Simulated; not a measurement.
# Charge state +1 of H_i (6-fold void) in MgH2 (Pbcn)

Aim: the structure, spin and electronic states of H_i (6-fold void) in MgH2 (Pbcn) with charge +1. The model is a cell of 96 host atoms with 1 H put in.

Calculated with an electronic-structure code; plane-wave PAW DFT, r2SCAN; relaxation and single points of a defect supercell at fixed charge in a uniform background.

## Step 1: The starting structure

The cell holds 97 atoms: 32 Mg and 65 H. Its edges and angles: a = 8.956 Å, b = 10.803 Å, c = 9.804 Å, α = 90.0°, β = 90.0°, γ = 90.0°. It derives from MgH2 (space group Pbcn). Nearest the centre at fractional (0.000, 0.437, 0.375): H97 at 0.00 Å, H6 at 1.94 Å, H55 at 1.94 Å, H81 at 1.95 Å, H36 at 1.95 Å, H20 at 2.03 Å, H53 at 2.03 Å, Mg49 at 2.25 Å. The cell carries charge +1.

Known beforehand: the electronic dielectric constant, (4.21, 4.31, 4.31), and the static one, (11.71, 11.32, 11.39), computed on the host (DFPT, PBEsol).

The cell's shortest repeat is 9.0 Å.

## Step 2: Relaxation, r2SCAN

Each atom starts 0.05 Å or so off its site in a random direction: a symmetric start keeps its symmetry, and would miss off-centre moves and Jahn–Teller distortions. Forces are taken at the zone centre alone. The cell holds 1 electron fewer than the neutral one, with a uniform background that keeps it neutral on the whole.

qp1.relax/input.yaml

```yaml
crystal:
  lattice:
    - [4.47819636, 0.0, 0.0]
    - [0.0, 5.4013991, 0.0]
    - [0.0, 0.0, 4.90197394]
  atoms:
    - { symbol: Mg, position: [0.5, 0.83404754, 0.75] }
    - { symbol: Mg, position: [0.0, 0.66595246, 0.25] }
    - { symbol: Mg, position: [0.5, 0.16595246, 0.25] }
    - { symbol: Mg, position: [0.0, 0.33404754, 0.75] }
    - { symbol: H, position: [0.72799435, 0.89007645, 0.41977798] }
    - { symbol: H, position: [0.22799435, 0.60992355, 0.58022202] }
    - { symbol: H, position: [0.77200565, 0.60992355, 0.91977798] }
    - { symbol: H, position: [0.27200565, 0.89007645, 0.08022202] }
    - { symbol: H, position: [0.72799435, 0.10992355, 0.91977798] }
    - { symbol: H, position: [0.22799435, 0.39007645, 0.08022202] }
    - { symbol: H, position: [0.77200565, 0.39007645, 0.41977798] }
    - { symbol: H, position: [0.27200565, 0.10992355, 0.58022202] }
  supercell: [2, 2, 2]
  defects: [{ interstitial: { symbol: H, position: [0.0, 0.43716, 0.375] } }]
total_charge: 1
basis:
  ecutwfc: 500
  xc_grid: 2
hamiltonian:
  xc: r2scan
kpoints:
  mp_grid: { grid: [1, 1, 1] }
scf:
  occupations: { method: fixed }
  max_iter: 60
output:
  forces: true
  charged_corrections:
    epsilon: [4.21, 4.31, 4.31]
    static_epsilon: [11.71, 11.32, 11.39]
relax:
  f_tol: 0.02
  max_steps: 80
  random_displacement: { amplitude: 0.05, seed: 5552 }
checkpoint:
  write: "../qp1.relax.run"
  compress: false
  write_wavefunctions: true
  write_every: 100000
```

Run with:

```console
$ dft run input.yaml --threads 4 --pin off --max-ram 6594MiB --backend cpu --events-out ev --progress --plain --runs-dir out
```

Numbers of over 12 decimals in the logs are rounded to 6 here.

Output:

```text
[... repeated set-up lines and file paths are left out, and long positions are rounded to six places ...]
Engine: dft, aarch64-unknown-linux-gnu
Pseudopotentials: kind: paw
Pseudopotential: Mg, paw, valence charge 10, recommended cutoff 500 eV (meta_gga), Mg.paw
Pseudopotential: H, paw, valence charge 1, recommended cutoff 500 eV (meta_gga), H.paw
Functional definition: r2SCAN
  parameter k0 = 0.174
  parameter k1 = 0.065
  parameter a1 = 4.9479
  exchange = r2scan_x(k0 = k0, k1 = k1, a1 = a1)
  correlation = r2scan_c
Crystal: 97 atoms, lattice volume = 948.572 Å³
Basis set: ecut = 500 eV, 24133 PW (Γ), exchange–correlation on 144×160×144 points (8 copies of the dense FFT grid, shifted against one another)
Bands: 289, of which v1, the nominal top of the filled ones, is band 192 counted from 1 (191 counted from 0)
Symmetry: 1 space group operations
k-points: 1
Non-local potential: Mg, projectors of the file, l = 0: 3, l = 1: 2, l = 2: 1
Non-local potential: H, projectors of the file, l = 0: 2, l = 1: 1
PAW form: soft (Blöchl's): semilocal exchange-correlation on the pseudo side does not see the compensation charge
PAW frozen core: Mg, regenerated for the run's functional (the file was generated under x = pbe(κ = 0.804, μ = 0.219515), c = pbe(β = 0.066725))
PAW one-centre angular grid: Mg, 302 points (default); XC on 224 Gauss nodes
PAW one-centre angular grid: H, 302 points (default); XC on 160 Gauss nodes
Initial density: superposition of atomic densities (neutral atoms scaled as one to the charged cell's electrons: chi_scale 0, normalization atom), corrected by the library's trained network
Initial wavefunctions: pseudopotential atomic-orbital guess
Functional: x = r2scan, c = r2scan; τ floored in thin density (d = 2e-4 eV/Å³)
SCF iter   1: F=—  HF=-62705.459546 eV  |F-HF|=—  |Δ(HF+E_count)|=         —  Δρ=1.51e-2  dr2=2.63e0  dr2_τ=1.46e-1  ethr=1.77e-3  ⟨swp⟩=5.0  Hψ=810  notcnv=0  defer=92
preconditioner: auto → Resta (q_TF=auto, 2.347 Å⁻¹)  ε∞=2.3  [insulator: Δε(μ)=1.979 eV  Ē_g=11.812 eV  n_scr=208 (ndim 8)  ℏωp=13.6 eV  f_vac=0.000  ε∞_Penn≈2.3]
SCF iter   2: F=—  HF=-62705.355710 eV  |F-HF|=—  |Δ(HF+E_count)|=   1.04e-1  Δρ=5.93e-3  dr2=2.82e-1  dr2_τ=4.28e-3  ethr=6.86e-4  ⟨swp⟩=3.0  Hψ=371  notcnv=0  defer=93
SCF iter   3: F=—  HF=-62705.337366 eV  |F-HF|=—  |Δ(HF+E_count)|=   1.83e-2  Δρ=1.72e-3  dr2=2.67e-2  dr2_τ=5.43e-4  ethr=7.35e-5  ⟨swp⟩=4.0  Hψ=365  notcnv=0  defer=95
SCF iter   4: F=—  HF=-62705.344000 eV  |F-HF|=—  |Δ(HF+E_count)|=   6.63e-3  Δρ=3.21e-4  dr2=1.37e-3  dr2_τ=1.64e-5  ethr=6.96e-6  ⟨swp⟩=3.0  Hψ=268  notcnv=0  defer=95
SCF iter   5: F=—  HF=-62705.344756 eV  |F-HF|=—  |Δ(HF+E_count)|=   7.55e-4  Δρ=8.44e-5  dr2=1.12e-4  dr2_τ=1.94e-6  ethr=3.57e-7  ⟨swp⟩=2.0  Hψ=355  notcnv=0  defer=95
SCF iter   6: F=-62705.344765 eV  HF=-62705.344762 eV  |F-HF|=3.68e-6  |Δ(HF+E_count)|=   5.59e-6  Δρ=2.18e-5  dr2=3.20e-6  dr2_τ=1.04e-7  ethr=2.60e-9  ⟨swp⟩=3.0  Hψ=751  notcnv=0
SCF 1 converged in 6 iterations: F = -62705.344765 eV  dr2 = 3.20e-6
  greatest PAW one-centre occupation: 1.000 electrons in one spin orbital (limit 2), on the Mg atom at site 3 (counted from 0), in its partial waves of l = 0
relax step   1: F+E_penalty+E_count = -62705.34476520 eV  Δ(F+E_penalty+E_count) = +0.000e0 eV  max|allowed force component| = 7.538e-1 eV/Å  Δτ_max = 0.0000 Å  (6 SCF iters, dr2 threshold 1.00e-5 eV, accepted)
[... the SCF cycles and remarks between the steps are left out from here to the last step ...]
relax step   2: F+E_penalty+E_count = -62706.43040770 eV  Δ(F+E_penalty+E_count) = -1.086e0 eV  max|allowed force component| = 1.125e0 eV/Å  Δτ_max = 0.1969 Å  (6 SCF iters, dr2 threshold 3.55e-5 eV, accepted)
relax step   3: F+E_penalty+E_count = -62706.96534250 eV  Δ(F+E_penalty+E_count) = -5.349e-1 eV  max|allowed force component| = 1.988e0 eV/Å  Δτ_max = 0.1950 Å  (5 SCF iters, dr2 threshold 7.91e-5 eV, accepted)
relax step   4: F+E_penalty+E_count = -62707.74191070 eV  Δ(F+E_penalty+E_count) = -7.766e-1 eV  max|allowed force component| = 2.059e0 eV/Å  Δτ_max = 0.1940 Å  (5 SCF iters, dr2 threshold 1.00e-4 eV, accepted)
relax step   5: F+E_penalty+E_count = -62708.02731053 eV  Δ(F+E_penalty+E_count) = -2.854e-1 eV  max|allowed force component| = 2.522e0 eV/Å  Δτ_max = 0.1950 Å  (5 SCF iters, dr2 threshold 1.00e-4 eV, accepted)
relax step   6: F+E_penalty+E_count = -62708.52589459 eV  Δ(F+E_penalty+E_count) = -4.986e-1 eV  max|allowed force component| = 4.247e-1 eV/Å  Δτ_max = 0.1942 Å  (5 SCF iters, dr2 threshold 1.00e-4 eV, accepted)
relax step   7: F+E_penalty+E_count = -62708.69113295 eV  Δ(F+E_penalty+E_count) = -1.652e-1 eV  max|allowed force component| = 1.899e-1 eV/Å  Δτ_max = 0.1981 Å  (5 SCF iters, dr2 threshold 1.13e-5 eV, accepted)
relax step   8: F+E_penalty+E_count = -62708.77997709 eV  Δ(F+E_penalty+E_count) = -8.884e-2 eV  max|allowed force component| = 1.319e-1 eV/Å  Δτ_max = 0.1948 Å  (5 SCF iters, dr2 threshold 2.25e-6 eV, accepted)
relax step   9: F+E_penalty+E_count = -62708.82932915 eV  Δ(F+E_penalty+E_count) = -4.935e-2 eV  max|allowed force component| = 8.417e-2 eV/Å  Δτ_max = 0.2000 Å  (5 SCF iters, dr2 threshold 3.48e-6 eV, accepted)
relax step  10: F+E_penalty+E_count = -62708.85041447 eV  Δ(F+E_penalty+E_count) = -2.109e-2 eV  max|allowed force component| = 5.205e-2 eV/Å  Δτ_max = 0.1785 Å  (5 SCF iters, dr2 threshold 2.88e-6 eV, accepted)
relax step  11: F+E_penalty+E_count = -62708.85338008 eV  Δ(F+E_penalty+E_count) = -2.966e-3 eV  max|allowed force component| = 8.237e-3 eV/Å  Δτ_max = 0.0401 Å  (5 SCF iters, dr2 threshold 1.04e-6 eV, accepted)
iter 1 solved again at ethr=8.05e-12 eV; its pass at ethr=3.10e-3 eV (dr2=3.09e-8 eV) is discarded
SCF iter   1: F=—  HF=-62708.853380 eV  |F-HF|=—  |Δ(HF+E_count)|=         —  Δρ=1.98e-6  dr2=3.09e-8  dr2_τ=1.30e-9  ethr=8.05e-12  ⟨swp⟩=1.0  Hψ=655  notcnv=0  defer=89
SCF iter   2: F=-62708.853380 eV  HF=-62708.853380 eV  |F-HF|=1.01e-8  |Δ(HF+E_count)|=   1.89e-8  Δρ=1.16e-6  dr2=1.18e-8  dr2_τ=3.19e-10  ethr=8.05e-12  ⟨swp⟩=3.0  Hψ=518  notcnv=0
SCF 12 converged in 2 iterations: F = -62708.853380 eV  dr2 = 1.18e-8
relax step  12: F+E_penalty+E_count = -62708.85338008 eV  Δ(F+E_penalty+E_count) = -4.344e-9 eV  max|allowed force component| = 8.236e-3 eV/Å  Δτ_max = 0.0000 Å  (2 SCF iters, accepted)
NSCF: frozen V_eff on 1 k-points
the band table was solved once a step of the walk had ended and its energy, with any forces and stress, was formed, with the checks that follow a solve (1308 applications of the Hamiltonian). They found nothing against the state; [...]
iter 1 solved again at ethr=3.08e-12 eV; its pass at ethr=3.10e-3 eV (dr2=1.18e-8 eV) is discarded
SCF iter   1: F=—  HF=-62708.853380 eV  |F-HF|=—  |Δ(HF+E_count)|=         —  Δρ=1.16e-6  dr2=1.18e-8  dr2_τ=3.19e-10  ethr=3.08e-12  ⟨swp⟩=1.0  Hψ=804  notcnv=0
SCF iter   2: F=-62708.853380 eV  HF=-62708.853380 eV  |F-HF|=4.40e-9  |Δ(HF+E_count)|=   7.14e-9  Δρ=7.06e-7  dr2=4.72e-9  dr2_τ=1.11e-10  ethr=3.08e-12  ⟨swp⟩=3.0  Hψ=486  notcnv=0
SCF 13 converged in 2 iterations: F = -62708.853380 eV  dr2 = 4.72e-9
NSCF: frozen V_eff on 1 k-points
the band table was solved once a step of the walk had ended and its energy, with any forces and stress, was formed, with the checks that follow a solve (860 applications of the Hamiltonian). They found nothing against the state; [...]
SCF converged after 2 iterations
Free energy (F): -62708.853380 eV
Harris-Foulkes:  -62708.853380 eV  (|F-HF|=4.40e-9)
Internal energy: -62708.853380 eV  (E = F + TS)
E sigma→0 (E₀):  -62708.853380 eV
Fermi energy:    1.975546 eV
--- Per-component energies (eV) ---
  E_band       = -12413.877716
  E_kinetic    = 3347.147779
  E_local      = -54749.038853  (includes V_loc(G=0)·N_el)
  E_nonlocal   = 3150.691900
  E_hartree    = 19628.081059
  E_xc         = -1481.286251
  E_vxc        = -2103.200895  (∫ρ·V_xc dr)
  E_paw        = -9513.802105  (= ΣΔE_a)
  E_vpaw       = -1429.652859  (= ΣTr[D̂ρ^β])
  E_aug_tail   = -0.030020  (compensation charges beyond the density's cutoff)
  E_vtau       = 114.043220  (kinetic-family band-sum trace: ∫τ·v_τ [+ j·A + Jᵃ·Aᵃ] dr)
  E_ewald      = -23089.778228
  E_core_change = -0.838661  (= ΣΔE_core)
  E_smearing   = -0.000000  (= −TS)
  E_closure    = -0.000000  (closes the sum)
  E_deformation_potential = 10.345439  (in the stress; not in F)
  Σ components = -62708.853380   (vs F -62708.853380, Δ=0.00e0)
--- Forces (eV/Å), atoms counted from 1 ---
  atom   1  Mg    -0.00027093    -0.00096489    -0.00277721
  atom   2  Mg     0.00229987    -0.00501074     0.00192637
  [... 3 atoms left out ...]
  atom   6  H      0.00345054     0.00288161     0.00402114
  [... 13 atoms left out ...]
  atom  20  H     -0.00259487    -0.00277533     0.00124337
  [... 7 atoms left out ...]
  atom  28  Mg     0.00025866     0.00611016    -0.00148484
  [... 7 atoms left out ...]
  atom  36  H      0.00169277    -0.00179292     0.00215837
  [... 12 atoms left out ...]
  atom  49  Mg     0.00384049    -0.00591393     0.00026046
  [... 3 atoms left out ...]
  atom  53  H     -0.00310442    -0.00020995     0.00024775
  [... 1 atom left out ...]
  atom  55  H     -0.00473757     0.00156859    -0.00223257
  [... 25 atoms left out ...]
  atom  81  H     -0.00193396    -0.00156897     0.00010405
  [... 15 atoms left out ...]
  atom  97  H     -0.00689605    -0.00350165     0.00294865
  max |Σ_I F_I| component: 2.11e-3 eV/Å
--- Charged-cell corrections in eV (Makov–Payne, q = +1.000 e, ε = [11.710, 11.320, 11.390]) ---
  F (periodic)     = -62708.853380  (uncorrected; the corrections below are reported, never added to it)
  E_corr1          = +0.179287  (monopole, q²α_M/2ε̄L, of the cell on which ε is isotropic)
  F Makov-Payne    = -62708.674093  (F + E_corr1; no measured alignment; for a localised charge, not one spread in a band: unchecked)
  no potential alignment in this run, which stands beside a crystal: run the host's input off dft write-host-input, and read the two finished runs by dft place-levels (neither reads a slab, a wire or a sheet, whose cell leaves a vacuum)
--- Band table (eV) ---
  k-point 0: bands = ["-74.8052", "-74.7718", "-74.6975", "-74.4946", [... 281 left out ...] "14.1618", "14.1972", "14.2015", "14.2509"]
--- Relaxed structure (12 steps of the walk, 12 accepted, 0 SCFs on fresh bases) ---
  F+E_penalty+E_count = -62708.85338008 eV   max|allowed force component| = 8.236e-3 eV/Å
  atoms:
    - { symbol: Mg, position: [0.250762, 0.418188, 0.375082] }
    - { symbol: Mg, position: [-0.002292, 0.333989, 0.128674] }
    [... 3 atoms left out ...]
    - { symbol: H, position: [0.100496, 0.307662, 0.303147] }
    [... 13 atoms left out ...]
    - { symbol: H, position: [0.133349, 0.444882, 0.540317] }
    [... 7 atoms left out ...]
    - { symbol: Mg, position: [-0.000385, 0.668861, 0.373096] }
    [... 7 atoms left out ...]
    - { symbol: H, position: [0.135130, 0.555066, 0.291273] }
    [... 12 atoms left out ...]
    - { symbol: Mg, position: [0.719091, 0.442212, 0.361756] }
    [... 3 atoms left out ...]
    - { symbol: H, position: [0.856830, 0.447450, 0.211521] }
    [... 1 atom left out ...]
    - { symbol: H, position: [0.845245, 0.295749, 0.473658] }
    [... 25 atoms left out ...]
    - { symbol: H, position: [0.858338, 0.554859, 0.453822] }
    [... 15 atoms left out ...]
    - { symbol: H, position: [-0.095404, 0.334209, 0.437713] }
```

It took 92 s on 4 threads of Arm Neoverse V2, shared host; peak memory 1.5 GiB.

The steps of the relaxation:

| step | energy less that of the first step (eV) | largest force component (eV/Å) |
| --- | --- | --- |
| 1 | 0.0000 | 0.7538 |
| 2 | -1.0856 | 1.1252 |
| 3 | -1.6206 | 1.9876 |
| 4 | -2.3971 | 2.0591 |
| 5 | -2.6825 | 2.5220 |
| 6 | -3.1811 | 0.4247 |
| 7 | -3.3464 | 0.1899 |
| 8 | -3.4352 | 0.1319 |
| 9 | -3.4846 | 0.0842 |
| 10 | -3.5056 | 0.0520 |
| 11 | -3.5086 | 0.0082 |
| 12 | -3.5086 | 0.0082 |

The atoms that moved most (Å, from the sites as typed, ahead of the random displacement, the mean shift of all atoms taken out):

| atom | dx | dy | dz | length |
| --- | --- | --- | --- | --- |
| H97 | -0.854 | -1.112 | 0.612 | 1.530 |
| Mg49 | -0.276 | 0.272 | -0.133 | 0.410 |
| H55 | -0.364 | -0.099 | 0.132 | 0.400 |
| Mg14 | 0.206 | 0.034 | 0.236 | 0.315 |
| Mg4 | 0.143 | -0.214 | -0.081 | 0.270 |
| H84 | -0.091 | 0.171 | -0.127 | 0.231 |
| H18 | 0.104 | -0.042 | 0.147 | 0.185 |
| H6 | -0.120 | 0.029 | 0.125 | 0.176 |

The largest force component ends at 0.0082 eV/Å, within the tolerance of 0.02 eV/Å. The energy fell by 3.51 eV, counted from the randomly displaced start.

Neighbours of H97 at the end:

| atom | distance (Å) |
| --- | --- |
| H55 | 0.761 |
| Mg49 | 2.162 |
| H6 | 2.214 |
| Mg14 | 2.330 |
| Mg4 | 2.357 |
| H81 | 2.425 |
| H22 | 2.549 |
| H53 | 2.569 |
| H20 | 2.577 |

Among the atoms that came to bonding distance: H55–H97 0.76 Å (from 1.94).

[end of part 1 of 2]

[Logs are printed without paths, hosts, clocks, repeated set-up lines and the standing remarks that a program may print on its own settings, such as how far it seeks lower states.]

[Hosts, paths, dates, database ids (printed as entryN), source tags and the programs' standing remarks are cut or masked in the printed files.]

[A defect's name tells the site on which it was built; relaxed atoms can leave that site.]

[For some hosts the program warned that the k-mesh of the response run may be too coarse for force constants and the static dielectric constant; such warnings are not shown here.]
